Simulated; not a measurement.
# Charge state −1 of F_i (8-fold void) in KF (Fm-3m)

One charge state (−1) of a self-interstitial in KF (Fm-3m), run in a cell of 54 host atoms with 1 F put in.

Calculated with an electronic-structure code; plane-wave PAW DFT, PBEsol and HSE06; relaxation and single points of a defect supercell at fixed charge in a uniform background.

## (1) The starting structure

The cell holds 55 atoms: 27 K and 28 F. Cell: a = 11.262 Å, b = 11.262 Å, c = 11.262 Å, α = 60.0°, β = 60.0°, γ = 60.0°. It derives from KF (space group Fm-3m). Nearest the centre at fractional (0.750, 0.750, 0.083): F55 at 0.00 Å, F54 at 2.30 Å, K49 at 2.30 Å, F32 at 2.30 Å, F44 at 2.30 Å, K13 at 2.30 Å, K37 at 2.30 Å, K51 at 2.30 Å. The cell carries charge −1.

As a file:

```xyz
55
Lattice="0.0000 7.9632 7.9632 7.9632 0.0000 7.9632 7.9632 7.9632 0.0000" Properties=species:S:1:pos:R:3 pbc="T T T"
K     0.0000    0.0000    0.0000
F     2.6544    2.6544    2.6544
K     2.6544    2.6544    0.0000
F     5.3088    5.3088    2.6544
K     5.3088    5.3088    0.0000
F     7.9632    7.9632    2.6544
K     2.6544    0.0000    2.6544
F     5.3088    2.6544    5.3088
K     5.3088    2.6544    2.6544
F     7.9632    5.3088    5.3088
K     7.9632    5.3088    2.6544
F    10.6177    7.9632    5.3088
K     5.3088    0.0000    5.3088
F     7.9632    2.6544    7.9632
K     7.9632    2.6544    5.3088
F    10.6177    5.3088    7.9632
K    10.6177    5.3088    5.3088
F    13.2721    7.9632    7.9632
K     0.0000    2.6544    2.6544
F     2.6544    5.3088    5.3088
K     2.6544    5.3088    2.6544
F     5.3088    7.9632    5.3088
K     5.3088    7.9632    2.6544
F     7.9632   10.6177    5.3088
K     2.6544    2.6544    5.3088
F     5.3088    5.3088    7.9632
K     5.3088    5.3088    5.3088
F     7.9632    7.9632    7.9632
K     7.9632    7.9632    5.3088
F    10.6177   10.6177    7.9632
K     5.3088    2.6544    7.9632
F     7.9632    5.3088   10.6177
K     7.9632    5.3088    7.9632
F    10.6177    7.9632   10.6177
K    10.6177    7.9632    7.9632
F    13.2721   10.6177   10.6177
K     0.0000    5.3088    5.3088
F     2.6544    7.9632    7.9632
K     2.6544    7.9632    5.3088
F     5.3088   10.6177    7.9632
K     5.3088   10.6177    5.3088
F     7.9632   13.2721    7.9632
K     2.6544    5.3088    7.9632
F     5.3088    7.9632   10.6177
K     5.3088    7.9632    7.9632
F     7.9632   10.6177   10.6177
K     7.9632   10.6177    7.9632
F    10.6177   13.2721   10.6177
K     5.3088    5.3088   10.6177
F     7.9632    7.9632   13.2721
K     7.9632    7.9632   10.6177
F    10.6177   10.6177   13.2721
K    10.6177   10.6177   10.6177
F    13.2721   13.2721   13.2721
F     6.6360    6.6360   11.9449
```

Known beforehand: the electronic dielectric constant, 2.02, and the static one, 6.21, from a response run on this crystal (DFPT, PBEsol) at that run's own cell.

The cell's shortest repeat is 11.3 Å.

## (2) Geometry, PBEsol

Random displacements of about 0.05 Å break the site symmetry at the start, so that the relaxation can reach a distorted minimum if there is one. Forces are taken at one point at (¼, ¼, ¼). The cell holds 1 electron more than the neutral one, with a uniform background that keeps it neutral on the whole.

Contents of qm1.relax/input.yaml:

```yaml
crystal:
  lattice:
    - [0.0, 2.6544134, 2.6544134]
    - [2.6544134, 0.0, 2.6544134]
    - [2.6544134, 2.6544134, 0.0]
  atoms:
    - { symbol: K, position: [0.0, 0.0, 0.0] }
    - { symbol: F, position: [0.5, 0.5, 0.5] }
  supercell: [3, 3, 3]
  defects: [{ interstitial: { symbol: F, position: [0.75, 0.75, 0.083333] } }]
total_charge: -1
basis:
  ecutwfc: 420
  xc_grid: 2
hamiltonian:
  xc: pbesol
  pseudopotentials: { kind: paw, paw: { folder: soft_1 }, xc_functional: pbe }
kpoints:
  mp_grid: { grid: [1, 1, 1], shift: [0.25, 0.25, 0.25] }
scf:
  occupations: { method: fixed }
  max_iter: 80
output:
  forces: true
  charged_corrections:
    epsilon: 2.02
    static_epsilon: 6.21
    defect_position: [0.75, 0.75, 0.083333]
relax:
  f_tol: 0.02
  max_steps: 60
  random_displacement: { amplitude: 0.05, seed: 998 }
checkpoint:
  write: "../qm1.relax.run"
  compress: false
  write_wavefunctions: true
  write_every: 100000
```

The run is started by

```bash
> dft run input.yaml --threads 8 --pin off --max-ram 18841MiB --backend cpu --events-out ev --progress --plain --runs-dir out
```

Numbers of over 12 decimals in the logs are rounded to 6 here.

The program printed:

```text
[... repeated set-up lines and file paths are left out, and long positions are rounded to six places ...]
Engine: dft, aarch64-unknown-linux-gnu
Pseudopotentials: kind: paw
Pseudopotential: K, paw, valence charge 9, recommended cutoff 420 eV (normal), soft_1/K.paw
Pseudopotential: F, paw, valence charge 7, recommended cutoff 420 eV (normal), soft_1/F.paw
Functional definition: PBEsol
  exchange = pbesol_x
  correlation = pbesol_c
Crystal: 55 atoms, lattice volume = 1009.949 Å³
Basis set: ecut = 420 eV, 19795 PW (Γ), exchange–correlation on 160×160×160 points (8 copies of the dense FFT grid, shifted against one another)
Bands: 275, of which v1, the nominal top of the filled ones, is band 220 counted from 1 (219 counted from 0)
Symmetry: 1 space group operations
k-points: 1
Non-local potential: K, projectors of the file, l = 0: 3, l = 1: 2, l = 2: 2
Non-local potential: F, projectors of the file, l = 0: 2, l = 1: 2, l = 2: 1
PAW form: soft (Blöchl's): semilocal exchange-correlation on the pseudo side does not see the compensation charge
PAW frozen core: K, regenerated for the run's functional, and the local potential with it (the file was generated under x = pbe(κ = 0.804, μ = 0.219515), c = pbe(β = 0.066725))
PAW frozen core: F, regenerated for the run's functional, and the local potential with it (the file was generated under x = pbe(κ = 0.804, μ = 0.219515), c = pbe(β = 0.066725))
PAW one-centre angular grid: K, 110 points (default); XC on 64 Gauss nodes
PAW one-centre angular grid: F, 110 points (default); XC on 64 Gauss nodes
Initial density: superposition of atomic densities (chi_scale 0.1, normalization cell, long waves kept (reshape's long-wave potential 0.38 eV rms))
Initial wavefunctions: pseudopotential atomic-orbital guess
Functional: x = pbesol(κ = 0.804, μ = 0.123457), c = pbesol(β = 0.046)
SCF iter   1: F=—  HF=-63504.013430 eV  |F-HF|=—  |Δ(HF+E_count)|=         —  Δρ=2.26e-1  dr2=4.77e2  ethr=3.10e-3  ⟨swp⟩=7.0  Hψ=805  notcnv=0  defer=52
preconditioner: auto → Resta (q_TF=auto, 2.375 Å⁻¹)  ε∞=3.4  [insulator: Δε(μ)=0.014 eV  Ē_g=14.902 eV  n_scr=258 (ndim 8)  ℏωp=23.0 eV  f_vac=0.000  ε∞_Penn≈3.4]
SCF iter   2: F=—  HF=-63430.762686 eV  |F-HF|=—  |Δ(HF+E_count)|=    7.33e1  Δρ=1.19e-1  dr2=8.05e1  ethr=3.10e-3  ⟨swp⟩=4.0  Hψ=609  notcnv=0  defer=53
SCF iter   3: F=—  HF=-63410.332188 eV  |F-HF|=—  |Δ(HF+E_count)|=    2.04e1  Δρ=3.24e-2  dr2=9.56e0  ethr=3.10e-3  ⟨swp⟩=3.0  Hψ=495  notcnv=0  defer=50
SCF iter   4: F=—  HF=-63409.104344 eV  |F-HF|=—  |Δ(HF+E_count)|=    1.23e0  Δρ=1.84e-2  dr2=2.28e0  ethr=2.17e-3  ⟨swp⟩=3.0  Hψ=474  notcnv=0  defer=53
SCF iter   5: F=—  HF=-63408.777157 eV  |F-HF|=—  |Δ(HF+E_count)|=   3.27e-1  Δρ=7.06e-3  dr2=3.67e-1  ethr=5.18e-4  ⟨swp⟩=3.0  Hψ=469  notcnv=0  defer=53
SCF iter   6: F=—  HF=-63408.784791 eV  |F-HF|=—  |Δ(HF+E_count)|=   7.63e-3  Δρ=1.46e-3  dr2=1.71e-2  ethr=8.34e-5  ⟨swp⟩=2.0  Hψ=462  notcnv=0  defer=53
SCF iter   7: F=—  HF=-63408.815135 eV  |F-HF|=—  |Δ(HF+E_count)|=   3.03e-2  Δρ=4.31e-4  dr2=1.60e-3  ethr=3.89e-6  ⟨swp⟩=3.0  Hψ=399  notcnv=0  defer=53
SCF iter   8: F=—  HF=-63408.819437 eV  |F-HF|=—  |Δ(HF+E_count)|=   4.30e-3  Δρ=3.31e-4  dr2=6.89e-4  ethr=3.64e-7  ⟨swp⟩=2.0  Hψ=470  notcnv=0  defer=53
SCF iter   9: F=—  HF=-63408.819608 eV  |F-HF|=—  |Δ(HF+E_count)|=   1.71e-4  Δρ=5.22e-5  dr2=2.58e-5  ethr=1.57e-7  ⟨swp⟩=2.0  Hψ=397  notcnv=0  defer=53
SCF iter  10: F=-63408.819667 eV  HF=-63408.819664 eV  |F-HF|=2.53e-6  |Δ(HF+E_count)|=   5.60e-5  Δρ=1.52e-5  dr2=2.07e-6  ethr=2.27e-9  ⟨swp⟩=3.0  Hψ=712  notcnv=0
SCF 1 converged in 10 iterations: F = -63408.819667 eV  dr2 = 2.07e-6
  greatest PAW one-centre occupation: 0.987 electrons in one spin orbital (limit 2), on the K atom at site 12 (counted from 0), in its partial waves of l = 0
relax step   1: F+E_penalty+E_count = -63408.81966694 eV  Δ(F+E_penalty+E_count) = +0.000e0 eV  max|allowed force component| = 1.309e0 eV/Å  Δτ_max = 0.0000 Å  (10 SCF iters, dr2 threshold 1.00e-5 eV, accepted)
[... the SCF cycles and remarks between the steps are left out from here to the last step ...]
relax step   2: F+E_penalty+E_count = -63410.05554397 eV  Δ(F+E_penalty+E_count) = -1.236e0 eV  max|allowed force component| = 5.385e-1 eV/Å  Δτ_max = 0.1976 Å  (6 SCF iters, dr2 threshold 1.00e-4 eV, accepted)
relax step   3: F+E_penalty+E_count = -63410.47051924 eV  Δ(F+E_penalty+E_count) = -4.150e-1 eV  max|allowed force component| = 1.588e-1 eV/Å  Δτ_max = 0.1947 Å  (7 SCF iters, dr2 threshold 1.81e-5 eV, accepted)
relax step   4: F+E_penalty+E_count = -63410.50877264 eV  Δ(F+E_penalty+E_count) = -3.825e-2 eV  max|allowed force component| = 5.750e-3 eV/Å  Δτ_max = 0.0611 Å  (6 SCF iters, dr2 threshold 2.19e-6 eV, accepted)
iter 1 solved again at ethr=4.87e-10 eV; its pass at ethr=3.10e-3 eV (dr2=2.14e-6 eV) is discarded
SCF iter   1: F=—  HF=-63410.508788 eV  |F-HF|=—  |Δ(HF+E_count)|=         —  Δρ=1.68e-5  dr2=2.14e-6  ethr=4.87e-10  ⟨swp⟩=1.0  Hψ=671  notcnv=0  defer=50
SCF iter   2: F=—  HF=-63410.508773 eV  |F-HF|=—  |Δ(HF+E_count)|=   1.46e-5  Δρ=5.81e-6  dr2=4.60e-7  ethr=4.87e-10  ⟨swp⟩=2.0  Hψ=422  notcnv=0  defer=50
SCF iter   3: F=—  HF=-63410.508773 eV  |F-HF|=—  |Δ(HF+E_count)|=   1.94e-7  Δρ=3.20e-6  dr2=1.94e-7  ethr=2.27e-11  ⟨swp⟩=4.0  Hψ=701  notcnv=0
SCF iter   4: F=-63410.508774 eV  HF=-63410.508774 eV  |F-HF|=1.39e-9  |Δ(HF+E_count)|=   2.32e-7  Δρ=7.05e-7  dr2=2.70e-9  ethr=2.27e-11  ⟨swp⟩=3.0  Hψ=719  notcnv=0
SCF 5 converged in 4 iterations: F = -63410.508774 eV  dr2 = 2.70e-9
relax step   5: F+E_penalty+E_count = -63410.50877367 eV  Δ(F+E_penalty+E_count) = -1.034e-6 eV  max|allowed force component| = 5.843e-3 eV/Å  Δτ_max = 0.0000 Å  (4 SCF iters, accepted)
NSCF: frozen V_eff on 1 k-points
the search or the solves at the SCF's close seem to have found levels that the self-consistency loop had missed (the run counts 1). By its estimate they hold under 1e-12 electrons; where the run keeps them, the occupations were computed again with them
SCF converged after 4 iterations
Free energy (F): -63410.508774 eV
Harris-Foulkes:  -63410.508774 eV  (|F-HF|=1.39e-9)
Internal energy: -63410.508774 eV  (E = F + TS)
E sigma→0 (E₀):  -63410.508774 eV
Fermi energy:    2.800054 eV
--- Per-component energies (eV) ---
  E_band       = -3321.564105
  E_kinetic    = 12452.107085
  E_local      = -30412.804803  (includes V_loc(G=0)·N_el)
  E_nonlocal   = 2814.271999
  E_hartree    = 10943.471889
  E_xc         = -5777.186466
  E_vxc        = -7229.070443  (∫ρ·V_xc dr)
  E_paw        = -26116.311380  (= ΣΔE_a)
  E_vpaw       = -2833.030325  (= ΣTr[D̂ρ^β])
  E_aug_tail   = 0.019401  (compensation charges beyond the density's cutoff)
  E_ewald      = -27318.177796
  E_core_change = 4.101297  (= ΣΔE_core)
  E_smearing   = -0.000000  (= −TS)
  E_closure    = -0.000000  (closes the sum)
  E_deformation_potential = -13.143890  (in the stress; not in F)
  Σ components = -63410.508774   (vs F -63410.508774, Δ=0.00e0)
--- Forces (eV/Å), atoms counted from 1 ---
  atom   1  K     -0.00033731     0.00057032     0.00201264
  atom   2  F      0.00109003     0.00023079     0.00005659
  [... 10 atoms left out ...]
  atom  13  K      0.00311413    -0.00448415    -0.00352148
  [... 18 atoms left out ...]
  atom  32  F     -0.00507013     0.00007241     0.00230851
  [... 4 atoms left out ...]
  atom  37  K     -0.00584284     0.00478733    -0.00326590
  [... 6 atoms left out ...]
  atom  44  F      0.00492025    -0.00231220     0.00309028
  [... 3 atoms left out ...]
  atom  48  F     -0.00018448     0.00136866    -0.00054006
  atom  49  K      0.00470792     0.00388721     0.00445474
  atom  50  F     -0.00563689    -0.00242100    -0.00310644
  atom  51  K     -0.00334844    -0.00215034     0.00385327
  [... 2 atoms left out ...]
  atom  54  F      0.00439547     0.00430902    -0.00409096
  atom  55  F      0.00295417    -0.00177317    -0.00215302
  max |Σ_I F_I| component: 6.69e-6 eV/Å
--- Charged-cell corrections in eV (Makov–Payne, q = -1.000 e, ε = 6.210) ---
  F (periodic)     = -63410.508774  (uncorrected; the corrections below are reported, never added to it)
  E_corr1          = +0.333762  (monopole, q²α_M/2εL)
  F Makov-Payne    = -63410.175012  (F + E_corr1; no measured alignment; for a localised charge, not one spread in a band: unchecked)
  no potential alignment in this run, which stands beside a crystal: run the host's input off dft write-host-input, and read the two finished runs by dft place-levels (neither reads a slab, a wire or a sheet, whose cell leaves a vacuum)
--- Band table (eV) ---
  k-point 0: bands = ["-24.4637", "-24.4273", "-24.4231", "-24.4227", [... 267 left out ...] "12.1040", "12.1643", "12.3646", "12.3648"]
--- Relaxed structure (5 steps of the walk, 5 accepted, 0 SCFs on fresh bases) ---
  F+E_penalty+E_count = -63410.50877367 eV   max|allowed force component| = 5.843e-3 eV/Å
  atoms:
    - { symbol: K, position: [0.002248, 0.002653, -0.002466] }
    - { symbol: F, position: [0.167783, 0.167964, 0.164794] }
    [... 10 atoms left out ...]
    - { symbol: K, position: [0.004167, 0.665948, -0.002489] }
    [... 18 atoms left out ...]
    - { symbol: F, position: [0.455232, 0.849089, 0.181010] }
    [... 4 atoms left out ...]
    - { symbol: K, position: [0.665622, 0.004031, -0.001858] }
    [... 6 atoms left out ...]
    - { symbol: F, position: [0.848755, 0.455124, 0.180556] }
    [... 3 atoms left out ...]
    - { symbol: F, position: [0.834689, 0.498098, 0.829572] }
    - { symbol: K, position: [0.666228, 0.665930, -0.002418] }
    - { symbol: F, position: [0.848207, 0.849387, 0.181066] }
    - { symbol: K, position: [0.665714, 0.666544, 0.335237] }
    [... 2 atoms left out ...]
    - { symbol: F, position: [0.849019, 0.849001, 0.786402] }
    - { symbol: F, position: [0.750889, 0.750571, 0.081708] }
```

Elapsed: 31 s, on 8 threads of Arm Neoverse V2, shared host; peak memory 1.8 GiB; 3.7 min of CPU time.

The steps of the relaxation:

```tsv
step	energy less that of the first step (eV)	largest force component (eV/Å)
1	0.0000	1.3089
2	-1.2359	0.5385
3	-1.6509	0.1588
4	-1.6891	0.0057
5	-1.6891	0.0058
```

The atoms that moved most (Å, from the sites as typed, ahead of the random displacement, the mean shift of all atoms taken out):

```tsv
atom	dx	dy	dz	length
F54	-0.245	-0.243	0.242	0.422
F50	0.246	0.239	0.239	0.419
F44	-0.243	0.240	-0.242	0.418
F32	0.244	-0.236	-0.238	0.415
F20	0.042	-0.013	0.013	0.045
F34	0.041	0.012	-0.013	0.045
F12	-0.041	0.012	0.013	0.045
F48	-0.041	-0.013	-0.012	0.045
```

The largest force component ends at 0.0058 eV/Å, within the tolerance of 0.02 eV/Å. The energy fell by 1.69 eV, counted from the randomly displaced start.

Neighbours of F55 at the end:

```tsv
atom	distance (Å)
K13	2.329
K49	2.330
K37	2.331
K51	2.331
F54	2.715
F44	2.717
F50	2.717
F32	2.719
```

[end of part 1 of 2]

[Logs are printed without paths, hosts, clocks, repeated set-up lines and the standing remarks that a program may print on its own settings, such as how far it seeks lower states.]

[Hosts, paths, dates, database ids (printed as entryN), source tags and the programs' standing remarks are cut or masked in the printed files.]

[A defect's name tells the site on which it was built; relaxed atoms can leave that site.]

[For some hosts the program warned that the k-mesh of the response run may be too coarse for force constants and the static dielectric constant; such warnings are not shown here.]
